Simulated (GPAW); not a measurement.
Two runs for the Li K edge of atom 2 in Li2O (Fm-3m). Run A: GPAW, LDA, full core hole (charged cell), 18-atom cell with 5.6 Å between holes, 5×5×5 k points, dipole transitions, Gaussian full width 0.9 eV up to 4 eV, rising linearly to 3.5 eV at 25 eV. Run B differs in one choice.

Energy from the lowest empty level; intensity scaled to a mean of 1 over the first 20 eV:

```tsv
E (eV)	A	B
-2.0	0.00	0.00
-1.5	0.00	0.00
-1.0	0.00	0.00
-0.5	0.04	0.04
0.0	0.23	0.26
0.5	0.67	0.76
1.0	1.33	1.45
1.5	1.93	2.05
2.0	1.89	1.83
2.5	1.04	0.93
3.0	0.57	0.54
3.5	0.43	0.47
4.0	0.90	1.30
4.5	2.62	3.03
5.0	3.60	3.41
5.5	2.95	2.57
6.0	1.87	1.63
6.5	1.27	1.22
7.0	1.01	0.95
7.5	0.71	0.63
8.0	0.51	0.47
8.5	0.42	0.39
9.0	0.35	0.32
9.5	0.31	0.30
10.0	0.34	0.38
10.5	0.44	0.51
11.0	0.58	0.66
11.5	0.72	0.79
12.0	0.82	0.86
12.5	0.85	0.84
13.0	0.81	0.77
13.5	0.72	0.68
14.0	0.65	0.63
14.5	0.62	0.65
15.0	0.66	0.74
15.5	0.77	0.87
16.0	0.90	0.99
16.5	1.01	1.05
17.0	1.05	1.03
17.5	1.01	0.96
18.0	0.93	0.85
18.5	0.82	0.75
19.0	0.72	0.65
19.5	0.63	0.56
20.0	0.54	0.48
20.5	0.47	0.42
21.0	0.41	0.36
21.5	0.35	0.31
22.0	0.31	0.28
22.5	0.28	0.26
23.0	0.26	0.25
23.5	0.25	0.25
24.0	0.25	0.26
24.5	0.25	0.26
25.0	0.26	0.25
25.5	0.25	0.24
26.0	0.24	0.23
26.5	0.23	0.22
27.0	0.22	0.21
27.5	0.21	0.21
28.0	0.20	0.21
28.5	0.20	0.21
29.0	0.21	0.22
29.5	0.21	0.23
30.0	0.22	0.23
```

Q: What was changed?
a) the volume of the cell
b) the size of the supercell
c) the broadening
d) the k mesh of the spectrum

(a): run B changes the volume scale from 1 to 1.03. The scaled spectrum changes by 11 % r.m.s. The highest intensity below 16 eV goes from 5.0 eV (3.60) to 4.8 eV (3.47). Other settings could leave a like mark; this is the one that was changed.

Measured cost of the runs behind these results (GPAW, LDA, Li2O, cutoff 500 eV), all on 4 MPI ranks of Arm Neoverse V1, shared host:

| run | atoms | k-mesh | spectrum's k-mesh | empty bands | core hole | wall time |
| --- | --- | --- | --- | --- | --- | --- |
| SCF | 3 | 9×9×9 | – | – | – | 3.8 s |
| core-level spectrum | 18 | 4×3×4 | 5×5×5 | 90 | FCH | 93 s |
| core-level spectrum | 18 | 4×3×4 | 5×5×5 | 93 | FCH | 2.5 min |

[Banner, clock and machine lines of the logs are left out without a mark of their own.]

[Logs are printed without paths, hosts, clocks, repeated set-up lines and the standing remarks that a program may print on its own settings, such as how far it seeks lower states.]

[Hosts, paths, dates, database ids (printed as entryN), source tags and the programs' standing remarks are cut or masked in the printed files.]

[Lists of maxima count a maximum above −3 eV only where it reaches 4 % of the highest in the window and stands out from its surroundings by 2 % of it (1.5 % where it reaches 55 %); shoulders and weaker maxima are passed over, and of the rest the first, up to two pre-edge ones and the few strongest are named.]
